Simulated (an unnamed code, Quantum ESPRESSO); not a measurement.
# Polarisability and absorbance of two-dimensional WSeS (model structure)

A sheet has no bulk dielectric constant, so the results for WSeS (model structure) are given per area. The structure is a model built here, which may or may not match a known phase. The cell is first relaxed with the unnamed code.

Calculated with Quantum ESPRESSO 7.5; DFT, PBE, plane waves with norm-conserving potentials (PseudoDojo), scalar-relativistic, independent-particle optical response without local fields and without the non-local commutator.

Most raw output is cut from this account.

### Step 1. The starting structure

The cell holds 3 atoms: 1 W, 1 Se and 1 S. Its edges and angles: a = 3.295 Å, b = 3.295 Å, c = 30.277 Å, α = 90.0°, β = 90.0°, γ = 120.0°. The S of the upper face replaced by Se in a single layer of WS2. Vacuum lies along c. The height across the vacuum is the one that the program set for its solve, not the one typed.

### Step 2. Relaxation

The structure was built or cut out here, so it is relaxed before any spectrum is computed.

This step: DFT, PBE, plane-wave PAW, default files, scalar-relativistic, relaxation (unnamed code).

File input.yaml:

```yaml
crystal:
  lattice:
    - [3.2954032283, -2.9e-09, 0.0]
    - [-1.6477016117, 2.8539029129, 0.0]
    - [0.0, 0.0, 19.125]
  atoms:
    - { symbol: W, position: [0.0, 0.0, 0.5] }
    - { symbol: Se, position: [0.3333333333, 0.6666666667, 0.58466425] }
    - { symbol: S, position: [0.3333333333, 0.6666666667, 0.41533575] }
  periodic: [true, true, false]
kpoints:
  mp_grid: { grid: [8, 8, 1] }
scf:
  occupations: { method: fermi_dirac, width: 0.05 }
hamiltonian:
  xc: pbe
output:
  forces: true
  stress: true
relax:
  f_tol: 0.02
  max_steps: 50
  cell: {}
```

Started as:

```sh
$ dft run input.yaml --threads 4 --pin off --max-ram 8192MiB --backend cpu --events-out ev --progress --plain --runs-dir out
```

Elapsed: 8.2 s, on 4 threads of Arm Neoverse V2, shared host; peak memory 0.54 GiB.

With the open boundary the program solves in a cell lengthened to 30.3 Å along the normal; volumes below are of that cell.

The steps of the relaxation:

| step | energy less that of the first step (eV) | largest force component (eV/Å) | volume (Å³) |
| --- | --- | --- | --- |
| 1 | 0.0000 | 2.4901 | 284.75 |
| 2 | -0.0757 | 1.6489 | 275.51 |
| 3 | -0.1256 | 0.0878 | 278.00 |
| 4 | -0.1261 | 0.0451 | 277.47 |
| 5 | -0.1262 | 0.0048 | 277.28 |
| 6* | -0.1259 | 0.0047 | 277.28 |

Relaxation steps marked * repeat the geometry before them on a plane-wave basis chosen anew for their cell, so energy and pressure can jump there.

The run keeps the 6 symmetry operations that it works with, so distortions that break them were not tested.

| cell as run | before | after | change |
| --- | --- | --- | --- |
| a (Å) | 3.295 | 3.252 | -1.3 % |
| b (Å) | 3.295 | 3.252 | -1.3 % |

The atoms that moved most (Å, along periodic axes as changes of fractional coordinates times the final cell, across vacuum about the mean position):

| atom | dx | dy | dz | length |
| --- | --- | --- | --- | --- |
| W1 | 0.000 | 0.000 | -0.059 | 0.059 |
| Se2 | 0.000 | 0.000 | 0.035 | 0.035 |
| S3 | 0.000 | 0.000 | 0.023 | 0.023 |

Final coordinates:

```cif
data_structure
_symmetry_space_group_name_H-M 'P 1'
_symmetry_Int_Tables_number 1
_cell_length_a 3.2519
_cell_length_b 3.2519
_cell_length_c 30.2768
_cell_angle_alpha 90.000
_cell_angle_beta 90.000
_cell_angle_gamma 120.000
_cell_volume 277.28
loop_
_atom_site_label
_atom_site_type_symbol
_atom_site_fract_x
_atom_site_fract_y
_atom_site_fract_z
_atom_site_occupancy
W1 W 0.00000 0.00000 0.31390 1
Se2 Se 0.33333 0.66667 0.37048 1
S3 S 0.33333 0.66667 0.26312 1
```

The relaxation ends with a largest force component of 0.0047 eV/Å.

### Step 3. Ground state

The self-consistent density comes first; it also tells whether there is a gap, which decides the occupations and the need for a Drude term.

This step: DFT, PBE, plane waves with norm-conserving potentials (PseudoDojo), scalar-relativistic, ground state (Quantum ESPRESSO 7.5).

The cell differs from the one that the last finished run ended in (c 30.277 → 19.125 Å).

File scf.in:

```
&control
  calculation = 'scf'
  prefix = 'x'
  outdir = './tmp'
  pseudo_dir = './'
  verbosity = 'high'
/
&system
  ibrav = 0
  nat = 3
  ntyp = 3
  ecutwfc = 70
  occupations = 'smearing'
  smearing = 'fd'
  degauss = 0.003675
  nbnd = 22
/
&electrons
  conv_thr = 1e-09
  electron_maxstep = 100
/
ATOMIC_SPECIES
  W 1.0 W.upf
  Se 1.0 Se.upf
  S 1.0 S.upf
CELL_PARAMETERS angstrom
  3.251918691834 -0.000000002786 0.000000000000
  -1.625959343505 2.816244199563 0.000000000000
  0.000000000000 0.000000000000 19.125000000000
ATOMIC_POSITIONS crystal
  W 1.000000000000 1.000000000000 0.495406683100
  Se 0.333333333333 0.666666666667 0.584978625400
  S 0.333333333333 0.666666666667 0.415021374600
K_POINTS automatic
  8 8 1 0 0 0
```

Started as:

```sh
$ mpirun -n 4 pw.x -nk 4 -in scf.in
```

This step gave:

* total energy: -416.4 Ry
* gap on the k-mesh: 1.995 eV
* direct gap on the mesh: 2.082 eV

There is a gap, 2.00 eV on this mesh (points off the mesh can give less), so no carriers' term is needed.

### Step 4. Ground state with the final occupations

With the gap or the metal settled, the ground state is repeated with the fitting occupations, and the later steps take its density.

scf.in, as its differences from that of step 3:

```diff
@@ -12,6 +12,3 @@
   ecutwfc = 70
-  occupations = 'smearing'
-  smearing = 'fd'
-  degauss = 0.003675
-  nbnd = 22
+  occupations = 'fixed'
 /
```

Started as:

```sh
$ mpirun -n 4 pw.x -nk 4 -in scf.in
```

### Step 5. Bands on the whole mesh, 20×20×1

The response needs many more empty bands than the density does.

This step: DFT, PBE, plane waves with norm-conserving potentials (PseudoDojo), scalar-relativistic, bands at fixed density (Quantum ESPRESSO 7.5).

nscf.in, as its differences from scf.in of step 4:

```diff
@@ -1,3 +1,3 @@
 &control
-  calculation = 'scf'
+  calculation = 'nscf'
   prefix = 'x'
@@ -5,3 +5,2 @@
   pseudo_dir = './'
-  verbosity = 'high'
 /
@@ -13,2 +12,5 @@
   occupations = 'fixed'
+  nbnd = 47
+  nosym = .true.
+  noinv = .true.
 /
@@ -17,2 +19,3 @@
   electron_maxstep = 100
+  diago_full_acc = .true.
 /
@@ -31,2 +34,2 @@
 K_POINTS automatic
-  8 8 1 0 0 0
+  20 20 1 0 0 0
```

Started as:

```sh
$ mpirun -n 4 pw.x -nk 4 -in nscf.in
```

### Step 6. Dielectric function

The spectrum is a sum over vertical transitions between filled and empty bands at the fixed density, so many empty bands are needed.

This step: DFT, PBE, plane waves with norm-conserving potentials (PseudoDojo), scalar-relativistic, independent-particle optical response without local fields and without the non-local commutator (Quantum ESPRESSO 7.5).

File epsilon.in:

```
&inputpp
  prefix = 'x'
  outdir = './tmp'
  calculation = 'eps'
/
&energy_grid
  smeartype = 'gauss'
  intersmear = 0.2
  wmin = 0.0
  wmax = 15
  nw = 500
/
```

Started as:

```sh
$ mpirun -n 4 epsilon.x -nk 4 -in epsilon.in
```

Read-outs, printed or worked out from the files:

| Quantity | Value |
| --- | --- |
| static polarisability along x | 7.035 Å |
| strongest absorbance peak | 4.042 eV |
| peak absorbance | 18.45 % |

The absorbance of the free sheet, E ∥ x or y has structure finer than the step of the table below, so its rows give means over 0.5 eV, whole bins alone (the curve runs from 0 to 15 eV). Peaks (eV: height): 3.07: 18.0, 4.03: 18.4, 5.23: 17.6, 6.34: 16.6, 10.73: 14.5.

Values under the direct gap are tails of Lorentzian lines. Table of absorbance of the free sheet, E ∥ x or y by photon energy; means over each step:

photon energy (eV), absorbance of the free sheet, E ∥ x or y (%) and a bar:
```
      0.5        0.0 
      1.0        0.1 
      1.5        1.0 ##
      2.0        4.3 ########
      2.5       10.9 ####################
      3.0       16.2 #############################
      3.5       14.5 ##########################
      4.0       16.7 ##############################
      4.5       15.6 ############################
      5.0       14.3 ##########################
      5.5       16.2 #############################
      6.0       15.0 ###########################
      6.5       15.6 ############################
      7.0       14.2 #########################
      7.5       10.0 ##################
      8.0       10.4 ###################
      8.5        9.4 #################
      9.0       10.1 ##################
      9.5       11.6 #####################
     10.0       12.6 #######################
     10.5       13.3 ########################
     11.0       13.6 ########################
     11.5       12.3 ######################
     12.0       11.5 #####################
     12.5       11.4 ####################
     13.0       10.3 ##################
     13.5        8.6 ###############
     14.0        8.8 ################
     14.5        8.2 ###############
```

The Im polarisability per area, E ∥ x or y has structure finer than the step of the table below, so its rows give means over 0.5 eV, whole bins alone (the curve runs from 0 to 15 eV). Peaks (eV: height): 3.04: 11.5, 4.03: 8.93, 5.23: 6.50.

Values under the direct gap are tails of Lorentzian lines. Im polarisability per area, E ∥ x or y against photon energy; means over each step:

photon energy (eV), Im polarisability per area, E ∥ x or y (Å) and a bar:
```
      0.5        0.1 
      1.0        0.2 
      1.5        1.0 ###
      2.0        3.5 ##########
      2.5        7.8 #######################
      3.0       10.2 ##############################
      3.5        7.7 #######################
      4.0        8.0 #######################
      4.5        6.5 ###################
      5.0        5.3 ###############
      5.5        5.6 ################
      6.0        4.7 ##############
      6.5        4.5 #############
      7.0        3.8 ###########
      7.5        2.3 #######
      8.0        2.3 #######
      8.5        1.9 ######
      9.0        2.0 ######
      9.5        2.2 ######
     10.0        2.3 #######
     10.5        2.3 #######
     11.0        2.3 ######
     11.5        1.9 #####
     12.0        1.7 #####
     12.5        1.6 #####
     13.0        1.4 ####
     13.5        1.1 ###
     14.0        1.1 ###
     14.5        1.0 ###
```

Table of Re polarisability per area, E ∥ x or y by photon energy:

| photon energy (eV) | Re polarisability per area, E ∥ x or y (Å) |
| --- | --- |
| 0.0 | 7.03 |
| 0.5 | 7.20 |
| 1.0 | 7.80 |
| 1.5 | 9.43 |
| 2.0 | 10.3 |
| 2.5 | 12.0 |
| 3.0 | 5.98 |
| 3.5 | 2.54 |
| 4.0 | 2.04 |
| 4.5 | -0.715 |
| 5.0 | 0.211 |
| 5.5 | -0.130 |
| 6.0 | -1.19 |
| 6.5 | -1.59 |
| 7.0 | -1.90 |
| 7.5 | -1.60 |
| 8.0 | -1.16 |
| 8.5 | -1.32 |
| 9.0 | -0.371 |
| 9.5 | -0.478 |
| 10.0 | -0.531 |
| 10.5 | -0.729 |
| 11.0 | -1.22 |
| 11.5 | -1.22 |
| 12.0 | -1.55 |
| 12.5 | -1.31 |
| 13.0 | -1.44 |
| 13.5 | -1.37 |
| 14.0 | -1.19 |
| 14.5 | -1.34 |
| 15.0 | -1.20 |

### Step 7. Results

* static polarisability along x: 7.03 Å
* strongest absorbance peak: 4.04 eV
* peak absorbance: 18.5 %

**Reading.** At this level (PBE, independent particles) the WSeS sheet has a static in-plane polarisability of 7.03 Å and absorbs 4.5 % of green light at normal incidence. In the base run the highest peak of the absorbance is 18.5 % of normally incident light, at 4.04 eV (E ∥ x, up to 15 eV). Excitons and phonon-assisted transitions are missing, and so are local fields; PBE gaps are as a rule too small, which pulls the onset down and the polarisability up. Spin-orbit coupling is left out although heavy atoms are present. epsilon.x leaves out the commutator of the non-local potential, so its intensities are off, as a rule too high. The sum runs over mesh points, so small or evenly spaced maxima can still be ripples of the mesh. In the base run the cell is 19.1 Å high, and the in-plane polarisability is (ε − 1) times that height over 4π; a run in another cell uses its own height. The mesh misses the corner K of the hexagonal zone, so gaps read from it can be too wide where band edges lie there.

[Machine, clock, banner and «Message from routine» lines are left out of the logs.]

[Logs are printed without paths, hosts, clocks, repeated set-up lines and the standing remarks that a program may print on its own settings, such as how far it seeks lower states.]

[Hosts, paths, dates, database ids (printed as entryN), source tags and the programs' standing remarks are cut or masked in the printed files.]
